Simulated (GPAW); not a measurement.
Computed results, one entry a study.

How the form of the self-energy moves the gap of MgSe (Fm-3m). The structure is cubic, space group Fm-3m (No. 225). Conventional cell: a = 5.451 Å, b = 5.451 Å, c = 5.451 Å, α = 90.00°, β = 90.00°, γ = 90.00°. Nearest to Mg lie 6 Se at 2.73 Å. Nearest to Se lie 6 Mg at 2.73 Å. Farther neighbours and most contacts between anions are not listed. The calculation used DFT, PBE, plane waves, PAW (and 3 further levels or steps) in GPAW 26.7.0, with cutoff 450 eV, GPAW PAW setups 1.2.1 data release, 4×4×4 k-mesh, nbands 373 in one of its runs. The G0W0, Godby-Needs plasmon pole is 2.960 eV and the one-shot HSE06 is 2.745 eV. The G0W0, extrapolated in the cutoff is 3.095 eV, the one-shot Hartree-Fock is 8.337 eV and the G0W0, full frequency, Hilbert transform is 2.977 eV. The known limits are not at the basis limit; no spin-orbit coupling; coarse k mesh. It took 6 runs, 7.5 min in all on 4 MPI ranks of Arm Neoverse V2, shared host (the runs of this entry). One-shot HSE06: −0.215 eV against G0W0, Godby-Needs plasmon pole. G0W0, extrapolated in the cutoff: +0.135 eV against G0W0, Godby-Needs plasmon pole, at other bands or cutoff, so not like for like. The database entry behind the starting cell differs from later determinations by our own check (0.1 to 0.3 % short, probably kX units). The cell and positions come from the Crystallography Open Database and are kept as given unless a step says otherwise. Limits: no spin-orbit coupling. Bands and cutoff are finite, so the gap is not at the basis limit. The miss can reach some tenths of an eV and take either sign; the mesh is an error of its own. The program warns of a poor linear fit in the extrapolation of some level, so the extrapolated values are rough. The 4×4×4 mesh is coarse for this cell, which bears on the long-range parts of exchange and screening.

```xyz
2
Lattice="0.0000 2.7255 2.7255 2.7255 0.0000 2.7255 2.7255 2.7255 0.0000" Properties=species:S:1:pos:R:3 pbc="T T T"
Mg    0.0000    0.0000    0.0000
Se    2.7255    2.7255    2.7255
```

[Paths, hosts, dates, memory and timing lines, banners, echoed tables and standing remarks are left out of the program output.]

[Logs are printed without paths, hosts, clocks, repeated set-up lines and the standing remarks that a program may print on its own settings, such as how far it seeks lower states.]

[Runs of the session that timed out or met a known fault of the program may be left out.]

[Hosts, paths, dates, database ids (printed as entryN), source tags and the programs' standing remarks are cut or masked in the printed files.]
